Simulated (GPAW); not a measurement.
LiMgBN2 (I-4m2):

```cif
data_structure
_symmetry_space_group_name_H-M 'I-4m2'
_symmetry_Int_Tables_number 119
_cell_length_a 3.8193
_cell_length_b 3.8193
_cell_length_c 8.8870
_cell_angle_alpha 90.000
_cell_angle_beta 90.000
_cell_angle_gamma 90.000
_cell_volume 129.64
loop_
_atom_site_label
_atom_site_type_symbol
_atom_site_symmetry_multiplicity
_atom_site_Wyckoff_symbol
_atom_site_fract_x
_atom_site_fract_y
_atom_site_fract_z
_atom_site_occupancy
Mg1 Mg 2 c 0.00000 0.50000 0.25000 1
N1 N 4 e 0.00000 0.00000 0.34874 1
B1 B 2 b 0.50000 0.50000 0.00000 1
Li1 Li 2 d 0.50000 0.00000 0.25000 1
```

Q: How large are the leading components of χ(2) far below the gap, by density functional theory with LDA, without spin-orbit coupling?

A: By program:

```tsv
component	GPAW, LDA, without local fields, mesh 8×8×8 (pm/V)
xxz	1.2
zxx	2.7
```

Sizes are given without sign. The space group I-4m2 has no centre of inversion. Far below the gap xxz and zxx should agree (Kleinman symmetry); where they don't, the sum isn't converged. A semilocal gap that is too small makes χ(2) too large.

Measured cost of this study's runs, whether or not they are used above (GPAW, LDA, LiMgBN2, 5 atoms, cutoff 500 eV), all on 1 thread of Arm Neoverse V2, shared host:

| run | k-mesh | wall time |
| --- | --- | --- |
| SCF | 8×8×8 | 38 s |
| states at fixed density | 10×10×10 | 3.3 min |
| states and momentum matrix elements | 8×8×8 | 6.4 min |
| second-harmonic response | 8×8×8 | 66 s |

Each time is that of one step. Some steps read the files of earlier runs, which need not all be listed here.

[Logs are printed without paths, hosts, clocks, repeated set-up lines and the standing remarks that a program may print on its own settings, such as how far it seeks lower states.]
